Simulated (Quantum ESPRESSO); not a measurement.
Records of electronic-structure calculations.

```cif
data_mgcl2
_symmetry_space_group_name_H-M 'P 1'
_symmetry_Int_Tables_number 1
_cell_length_a 3.9335
_cell_length_b 3.9335
_cell_length_c 28.9906
_cell_angle_alpha 90.000
_cell_angle_beta 90.000
_cell_angle_gamma 90.000
_cell_volume 448.55
loop_
_atom_site_label
_atom_site_type_symbol
_atom_site_fract_x
_atom_site_fract_y
_atom_site_fract_z
_atom_site_occupancy
Cl1 Cl 0.00000 0.50000 0.71349 1
Mg2 Mg 0.50000 0.50000 0.66862 1
Cl3 Cl 0.50000 0.00000 0.62419 1
Cl4 Cl 0.00000 0.50000 0.54453 1
Mg5 Mg 0.50000 0.50000 0.50000 1
Cl6 Cl 0.50000 0.00000 0.45547 1
Cl7 Cl 0.00000 0.50000 0.37581 1
Mg8 Mg 0.50000 0.50000 0.33138 1
Cl9 Cl 0.50000 0.00000 0.28651 1
_calc_subject 'Trilayer MgCl2: surface electronic structure'
_calc_method 'DFT, PBEsol, plane waves, ultrasoft GBRV pseudopotentials, scalar-relativistic'
_calc_program 'Quantum ESPRESSO 7.5'
_calc_settings_of_one_run 'cutoff 544.2 eV, 8×8×1 k-mesh, fd occupations, smearing width 0.02 eV, gbrv-pbesol-1.5, 50 bands, photon energies (21.2, 100, 150, 1486.7, 5950) eV, gaussian fwhm 0.6 eV, lorentzian fwhm at zero 0.2 eV, sample temperature 20 K, light unpolarised, analyser angle 90 deg from the beam (unpolarised) or the polarisation (linear), emission gaussian fwhm 0.3 eV, DOS method Gaussian'
_calc_notes 'The affinity uses the Kohn–Sham gap, which is too small, so the true affinity is lower and the true ionisation potential usually higher.'
_calc_ionisation_potential '8.05 eV'
_calc_electron_affinity_kohn_sham '3.11 eV'
```

Measured cost of this study's runs, whether or not they are used above (MgCl2, 9 atoms, cutoff 544.2 eV), on shared hosts:

| program | run | level | k-mesh | hardware | wall time |
| --- | --- | --- | --- | --- | --- |
| Quantum ESPRESSO's pw.x | relaxation of atoms | PBEsol+D3(BJ) | 6×6×1 | 4 MPI ranks of Arm Neoverse V1 | 32 min |
| Quantum ESPRESSO's pw.x | SCF | PBEsol | 8×8×1 | 4 MPI ranks of Arm Neoverse V1 | 99 s |
| Quantum ESPRESSO's pp.x and average.x | post-processing | PBEsol | 8×8×1 | 1 thread of Arm Neoverse V1 | 2.9 s |
| Quantum ESPRESSO's projwfc.x | projections | PBEsol | 8×8×1 | 4 MPI ranks of Arm Neoverse V1 | 1.8 s |
| Quantum ESPRESSO's pw.x | bands at fixed density | PBEsol | – | 4 MPI ranks of Arm Neoverse V1 | 3.4 min |

Each time is that of one step. Some steps read the files of earlier runs, which need not all be listed here.

[Logs are printed without paths, hosts, clocks, repeated set-up lines and the standing remarks that a program may print on its own settings, such as how far it seeks lower states.]

[Hosts, paths, dates, database ids (printed as entryN), source tags and the programs' standing remarks are cut or masked in the printed files.]

[Maps of the electrostatic potential energy from the unnamed code leave out the sawtooth potential of an applied field or a dipole correction, so their vacuum need not be flat; work functions include it.]
